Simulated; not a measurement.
# Charge state 0 of P_Si in SiC (F-43m), part 2 of 2

How does the lattice of SiC (F-43m) respond to P_Si at charge 0, and which states lie at the filling edge? The model is a cell of 54 host atoms with 1 Si taken out and 1 P put in.

Plane-wave PAW DFT, r2SCAN; relaxation and single points of a defect supercell.

So far: The starting structure; Relaxation, r2SCAN.

## 3. Levels and charges at this geometry

Level of this step: plane-wave PAW DFT, r2SCAN; single point of a neutral defect supercell on the structure relaxed with r2SCAN; PAW set soft_1.

This run also reports how far each state near the gap is spread, and the spin density at the nuclei.

Contents of q0_M1.point/input.yaml:

```yaml
crystal:
  checkpoint: "../q0_M1.relax.run"
  host: checkpoint
basis:
  ecutwfc: 500
  xc_grid: 2
hamiltonian:
  xc: r2scan
  pseudopotentials: { kind: paw, paw: { folder: soft_1 } }
kpoints:
  mp_grid: { grid: [2, 2, 2], shift: [0.5, 0.5, 0.5] }
magnetization:
  spin_polarized: true
  initial_magnetization: 1
  spin_locking: { lock_magnetization: hard }
scf:
  occupations: { method: fixed }
  max_iter: 60
output:
  forces: true
  eigenvalues: true
  charged_corrections:
    epsilon: 7.06
    static_epsilon: 10.43
    defect_position: [0.333333, 0.666667, 0.666667]
  eigenstates: { localisation: true }
  populations: true
  efg: {}
  band_densities: [{ bands: [v1, v1] }, { bands: [c1, c1] }]
  write_density: true
  write_potential: true
  volumetric_format: npy
checkpoint:
  read: "../q0_M1.relax.run"
  write: "../q0_M1.point.run"
  compress: false
  write_wavefunctions: false
  write_every: 100000
```

Run with:

```sh
dft run input.yaml --threads 4 --pin off --max-ram 7536MiB --backend cpu --events-out ev --progress --plain --runs-dir out
```

Numbers of over 12 decimals in the logs are rounded to 6 here.

What it wrote:

```text
[...]
crystal.checkpoint: the structure is that of <dir>, a `relax` run, at its step 7: its result, under r2scan at a charge of 0 e; 54 atoms read, 0 with a starting moment; crystal.structure_sha256 for this input is
[...]
Crystal: 54 atoms, lattice volume = 558.142 Å³
Basis set: ecut = 500 eV, 14163 PW (Γ), exchange–correlation on 144×144×144 points (8 copies of the dense FFT grid, shifted against one another)
Bands: 163, of which v1, the nominal top of the filled ones, is band 109 counted from 1 (108 counted from 0)
Symmetry: 1 space group operations
[...]
k-points: 4 of 8 (time reversal used)
[...]
Stability of the state it starts from, as read at its close in the collinear treatment: not read, because the mixer in use, unlike msr1, does not test its closes by its own steps (another_mixer); its run was given moments
Starting moments: Σ|m| = 1 μB on 54 of 54 sites; this step starts from the density that it was given
[...]
SCF iter   1: F=—  HF=-24184.231889 eV  |F-HF|=—  |Δ(HF+E_count)|=         —  Δρ=3.42e-7 (↑3.41e-7 ↓3.42e-7)  dr2=1.51e-9  dr2_τ=9.31e-12  dr2_m=1.60e-12  M=1.000 μB ∫|m|=1.033 μB  β_m=1.20  ethr=2.23e-12  ⟨swp⟩=3.5  Hψ=3058  notcnv=0
[...]
SCF iter   2: F=-24184.231889 eV  HF=-24184.231889 eV  |F-HF|=6.95e-10  |Δ(HF+E_count)|=  5.20e-10  Δρ=2.59e-7 (↑2.58e-7 ↓2.59e-7)  dr2=8.73e-10  dr2_τ=5.19e-12  dr2_m=1.26e-13  M=1.000 μB ∫|m|=1.033 μB  ethr=1.00e-12  ⟨swp⟩=6.0  Hψ=5373  notcnv=0
SCF 1 converged in 2 iterations: F = -24184.231889 eV  dr2 = 8.73e-10
[...]
this state was not tested for a lower state beside it, because the mixer in use, unlike msr1, does not test its closes by its own steps (another_mixer; see scf.mixing.algorithm and scf.lower_state_search)
SCF converged after 2 iterations
Magnetization: 1.0000 μB (109.0000 up, 108.0000 down)
Absolute magnetization: 1.0374 μB (∫|ρ↑−ρ↓|, with the PAW one-centre terms)
[...]
Per-site moments (μB) at R_I (Å): [(0.00395633, 0.777593), (0.00142101, 0.776848), (0.00395027, 0.776851), [... 51 left out ...]
Free energy (F): -24184.231889 eV
[...]
Internal energy: -24184.231889 eV  (E = F + TS)
E sigma→0 (E₀):  -24184.231889 eV
Fermi energy:    11.824213 (↑ 12.060050, ↓ 9.268484) eV
[...]
--- Forces (eV/Å), atoms counted from 1 ---
  atom   1  Si     0.00198114     0.00338530    -0.00339728
  atom   2  C     -0.00019258    -0.00082790    -0.00003181
  [... 15 atoms left out ...]
  atom  18  C      0.00317569     0.00373486    -0.00296890
  [... 6 atoms left out ...]
  atom  25  Si     0.00573255    -0.00033234    -0.00721216
  [... 3 atoms left out ...]
  atom  29  Si     0.00056536    -0.00026444    -0.00234650
  atom  30  C      0.00162850    -0.00439850     0.00202121
  atom  31  Si     0.00198479     0.00214620     0.00196602
  [... 2 atoms left out ...]
  atom  34  C     -0.00490973     0.00229922     0.00410337
  atom  35  P      0.00223212     0.00446410     0.00421596
  atom  36  C     -0.00619980    -0.00600272    -0.00642686
  [... 10 atoms left out ...]
  atom  47  Si    -0.00478989     0.00089646     0.00469983
  [... 5 atoms left out ...]
  atom  53  Si     0.00113882     0.00570478     0.00080446
  [... 1 atom left out ...]
  max |Σ_I F_I| component: 3.59e-3 eV/Å
--- PAW observables at the nuclei: V_zz in 10²¹ V/m², potentials from the cell's mean, atoms counted from 1 ---
  [... 34 lines on atoms farther from the defect left out ...]
  atom  18  C  V_zz =    +1.795553   η = 0.0381   by run symmetry: allowed
            electrostatic potential = -417.771170 V   contact ρ = 865.702907 e/Å³   contact ρ_s (e/Å³): all electrons +0.180599, valence +0.167609
  [... 12 lines on atoms farther from the defect left out ...]
  atom  25  Si V_zz =    +1.200784   η = 0.3651   by run symmetry: allowed
[...]
atom  29  Si V_zz =    +1.302377   η = 0.4418   by run symmetry: allowed
[...]
atom  30  C  V_zz =    +1.796002   η = 0.0404   by run symmetry: allowed
[...]
atom  31  Si V_zz =    +1.155935   η = 0.5684   by run symmetry: allowed
[...]
atom  34  C  V_zz =    +1.795237   η = 0.0378   by run symmetry: allowed
[...]
atom  35  P  V_zz =    -0.050703   η = 0.3013   by run symmetry: allowed
[...]
atom  36  C  V_zz =    +1.831448   η = 0.0008   by run symmetry: allowed
[...]
atom  47  Si V_zz =    +1.202802   η = 0.3634   by run symmetry: allowed
[...]
atom  53  Si V_zz =    +1.153469   η = 0.5694   by run symmetry: allowed
[...]
--- Band table (eV; the first three rows and the last of 8) ---
[...]
[... further k-points left out ...]
--- Löwdin populations: 54 sites ---
  site symbol       q [e]    m [muB]
     0     Si      2.9529     0.0219
     1      C      4.9741     0.0059
  [... 15 atoms left out ...]
    17      C      4.9122     0.0079
  [... 6 atoms left out ...]
    24     Si      2.9639     0.0287
  [... 3 atoms left out ...]
    28     Si      2.9630     0.0259
    29      C      4.9122     0.0077
    30     Si      2.9640     0.0261
  [... 2 atoms left out ...]
    33      C      4.9123     0.0080
    34      P      3.7346     0.0411
    35      C      4.9169     0.0160
  [... 10 atoms left out ...]
    46     Si      2.9639     0.0286
  [... 5 atoms left out ...]
    52     Si      2.9640     0.0261
  [... 1 atom left out ...]
  spilling = 0.010732 (of n_electrons = 217.000000)
--- Band densities, each state counted as filled ---
  window                                       electrons  max residual (eV)  cut levels
  bands: [v1, v1]                    1.000000 + 1.000000             4.9e-6           0
  bands: [c1, c1]                    1.000000 + 1.000000             1.2e-4           2
```

Wall time 57 s (4 threads of Arm Neoverse V1, shared host); peak memory 2.7 GiB.

States next to the filling edge at the first k-point, on the run's own zero (eigenstates.tsv). The participation number counts the atoms that a state is spread over, of 54; bands count from 0.

```tsv
spin	band	energy (eV)	occupation	participation	largest share on	share
down	102	8.537	1.00	37.5	C22	0.04
down	103	8.632	1.00	39.0	C10	0.04
down	104	8.732	1.00	41.4	C16	0.04
down	105	8.732	1.00	41.4	C28	0.04
down	106	9.268	1.00	39.1	C44	0.04
down	107	9.268	1.00	39.1	C2	0.04
down	108	12.197	0.00	48.4	P35	0.04
down	109	12.219	0.00	48.3	P35	0.04
down	110	12.220	0.00	48.3	P35	0.04
down	111	12.846	0.00	42.3	P35	0.06
down	112	12.996	0.00	49.8	Si13	0.03
up	103	8.614	1.00	38.9	C10	0.04
up	104	8.724	1.00	41.4	C16	0.04
up	105	8.724	1.00	41.4	C28	0.04
up	106	9.259	1.00	39.1	C44	0.04
up	107	9.260	1.00	39.1	C2	0.04
up	108	12.060	1.00	47.8	P35	0.05
up	109	12.123	0.00	48.2	P35	0.04
up	110	12.123	0.00	48.2	P35	0.04
up	111	12.735	0.00	42.1	P35	0.06
up	112	12.912	0.00	49.5	Si13	0.03
up	113	12.912	0.00	49.6	Si25	0.03
```

Valence electrons by atom (Löwdin), nearest atoms first, with the excess over far atoms of the same element, which can also hold differences between inequivalent host sites (the log counts sites from 0):

```tsv
atom	distance from the centre (Å)	electrons	excess
P35	0.01	3.735	-
C36	1.83	4.917	-0.054
C30	1.83	4.912	-0.059
C34	1.83	4.912	-0.059
C18	1.84	4.912	-0.059
Si47	3.08	2.964	0.010
Si29	3.08	2.963	0.009
Si25	3.08	2.964	0.010
```

The atoms' spheres hold 0.17 of the 1 μB, none over 0.02 μB.

Contact couplings A = (2/3) μ0 ge μB gN μN ρs / (2S h), for each element's most abundant magnetic isotope:

```tsv
atom	isotope	distance from the centre (Å)	contact spin density (e/Å³)	A (MHz)
P35	31P	0.01	0.218	58.6
C36	13C	1.83	0.279	46.4
C34	13C	1.83	0.182	30.4
C18	13C	1.84	0.181	30.1
C30	13C	1.83	0.177	29.6
C10	13C	5.66	0.176	29.2
C38	13C	5.65	0.160	26.6
C42	13C	4.74	0.131	21.9
C8	13C	3.61	0.130	21.7
C20	13C	4.74	0.130	21.7
```

Spin density in the ac plane at fractional y = 0.667, through the centre, with atoms of Si and P within 0.45 Å of it.

Ten even steps from '_' (-0.04 × 1e-2 e/Å³) to '@' (1.97 × 1e-2 e/Å³), each cell a mean:
```
____......::::::..__..........::..____........::::..
..__....::::::::..____........::::..____......::::::
..____..::::::::..______............____............
..____....::::::..______............______..........
..______....::::..________..........________....::..
..__________..--::......______......____________..::
____________........__..__________________________..
________..::====..__......____________............__
____....::--##@@**..::::::....::..____::::::::::::..
..__..::::--++%%%%--..::::::::::::..__..----::::::::
..____..::----====::__..::::::::::..____::::::::::::
..____....::::::::..____....::::::..______..::::::..
__________..::::..________....::::..________........
____________......____________......__________......
____________________________________________________
________......______............________..........__
____........::::..__..::......::::____..::::::::::..
..__....::::::::::____..::....::::..__..::::::::::::
..____..::::::::::..____............____..::::::::::
..____....::::::::..______..........____..::::::::::
..______..::::--::..________........______....::::::
..__________::::::..__________......__________..::::
______________....__________________________________
______........____________......________........____
```
Columns run along a (9.2 Å), rows up along c (9.2 Å). Atoms in or near the plane, at fractional coordinates: Si at (0.00, 0.00), Si at (0.00, 0.33), Si at (0.00, 0.66), Si at (0.33, 0.00), Si at (0.33, 0.33), P at (0.33, 0.67), Si at (0.67, 0.00), Si at (0.67, 0.33), Si at (0.67, 0.66).

Valence density in the ac plane at fractional y = 0.667, through the centre, with atoms of Si and P within 0.45 Å of it. It is the smooth field of the valence electrons, not physical close to the nuclei.

Ten even steps from '_' (0.89 × 1e-1 e/Å³) to '@' (9.84 × 1e-1 e/Å³), each cell a mean:
```
__..::::....::::..__..::......::........::......::..
------..______..::----::..______::------::______..::
--++++--..______::++**==..______..--++**--..______..
--**##++::..____::==##**==..____..::++##**--..____..
--**@@@@**--::::--++%%@@##==::....--++%%@@**--::....
==**@@@@%%##**==++**%%@@@@##==::::--++%%@@%%**==::::
::++######%%%%++--##%%%%####**==..::==**####**++--..
__::======++**++..::****======--..__..--==--====--__
__..::::....--==--::====::....::......::::....::::..
------..____..::++####==::______::------::..____..::
==**++--..____..--**%%**::______..--++**==..______..
--**##++::..____::++%%##==::____..--++##**--..____..
==##@@%%++--....::==%%@@%%==::....--++%%@@**--::..::
==**%%@@%%**--::::++##@@@@##++--::--**%%@@%%**==::::
::++**####**++::..--****##****==..::==**####**++--..
__::====--====::__..--==--------..__..--========--__
__..::::....::::......::......::......::::......::..
------..______..::----::..______..------::..____..::
==**++--..______::++**==::______..--++++--..______..
--**##++::..____::==####==::____..::++##**--..____..
==##@@%%++--....::==##@@##==::....--++%%@@**--::..::
==**@@@@%%**--::::++##@@@@##++--::--**%%@@%%**==::::
::++######**++::..--**######**==..::==**####**++--..
__::====--====::__..--====--==--..__..--==----==--__
```
Columns run along a (9.2 Å), rows up along c (9.2 Å). Atoms in or near the plane, at fractional coordinates: Si at (0.00, 0.00), Si at (0.00, 0.33), Si at (0.00, 0.66), Si at (0.33, 0.00), Si at (0.33, 0.33), P at (0.33, 0.67), Si at (0.67, 0.00), Si at (0.67, 0.33), Si at (0.67, 0.66).

Electrostatic potential energy in the ac plane at fractional y = 0.667, through the centre, with atoms of Si and P within 0.45 Å of it. With pseudopotentials it is smooth inside the atoms' cores, unlike the true potential.

Ten even steps from '0' (-27 eV) to '9' (11 eV), each cell a mean:
```
31279972230489961330699841
11379997311589996201699985
76789999876799999876899999
98889999998899999988899999
98668988886579988986689888
68646853367558853577578743
14777730015778710126888501
61589840001689822622899614
41279972000489961330699841
11379997310489996211699984
76789999866789999866899999
98889999987789999988899999
98668988886579988986689888
67657853467568743477578733
14788830116888710126888501
61589841641799822622899614
41279972230489961330699841
11379997311589996211699985
76789999876799999866899999
98899999998899999988899999
98668988897679988986689888
67657853477668743577578633
14788830116888710127888501
61489841641799822722899614
```
Columns run along a (9.2 Å; values clipped at the 3rd and 97th percentile), rows up along c (9.2 Å). Atoms in or near the plane, at fractional coordinates: Si at (0.00, 0.00), Si at (0.00, 0.33), Si at (0.00, 0.66), Si at (0.33, 0.00), Si at (0.33, 0.33), P at (0.33, 0.67), Si at (0.67, 0.00), Si at (0.67, 0.33), Si at (0.67, 0.66).

From the caveats of place-levels on the r2SCAN run of this state at a 2×2×2 shifted mesh, each cut to its opening words:

- charge 0 (1 μB): a band-filling correction moves a carrier to the host's band edge, which changes its energy by -0.287 eV
- charge 0 (1 μB): its alignment with the host at atomic sites is doubtful: the mean over the far sites moves by -0.1570 eV from their farther parts to their nearer, more than [...]
- charge 0 (1 μB): flagged: stability check not made

## 4. Results

| Property | Result |
| --- | --- |
| charge | 0 |
| total moment | 1.00 μB, locked in the input |
| energy gained in the first finished relaxation of this state as set up | 2.16 eV, from the randomly displaced start |
| largest displacement from the ideal sites | 0.06 Å |
| neighbours of P35 | C 1.83, C 1.83, C 1.83, C 1.84, Si 3.08, Si 3.08, Si 3.08, Si 3.09, Si 3.09, Si 3.09, Si 3.09, Si 3.09, Si 3.09, Si 3.09 Å |
| move of P35 off its site | 0.01 Å |
| states at the filling edge | highest filled above lowest empty |

**Reading.** At charge 0 the cell relaxes by 2.16 eV from its start (a figure that depends in part on that start) in its first finished relaxation; after the last one (r2SCAN) atoms stand up to 0.06 Å from the ideal sites. place-levels (r2SCAN) holds charge 0 at 1 μB, and puts (+1/0) at 1.76 eV (with band filling) (no change of the lowest state) and (0/−1) at 1.74 eV (with band filling) (no change of the lowest state) above the valence top, with a gap of 1.71 eV. The energy fell by 2.156 eV from the randomly displaced start; against the sites as typed, C36 ends farthest off, by 0.06 Å, once the mean shift is taken out. Under r2SCAN at a 2×2×2 shifted mesh, the highest filled level lies above the lowest empty one, over k-points or spin channels, which fixed occupations don't describe. Under r2SCAN at a 2×2×2 shifted mesh, the place-levels run that reads this state adds a band-filling term of -0.29 eV, which it does where it finds carriers beyond a band edge of the host. Under r2SCAN the spin or a carrier reads as spread out; as far as it is, those hyperfine couplings shrink as the cell grows and aren't those of a centre alone. Keep in mind: r2SCAN makes the gap too small and tends to spread out bound carriers.

[Logs are printed without paths, hosts, clocks, repeated set-up lines and the standing remarks that a program may print on its own settings, such as how far it seeks lower states.]

[Hosts, paths, dates, database ids (printed as entryN), source tags and the programs' standing remarks are cut or masked in the printed files.]

[A defect's name tells the site on which it was built; relaxed atoms can leave that site.]

[For some hosts the program warned that the k-mesh of the response run may be too coarse for force constants and the static dielectric constant; such warnings are not shown here.]
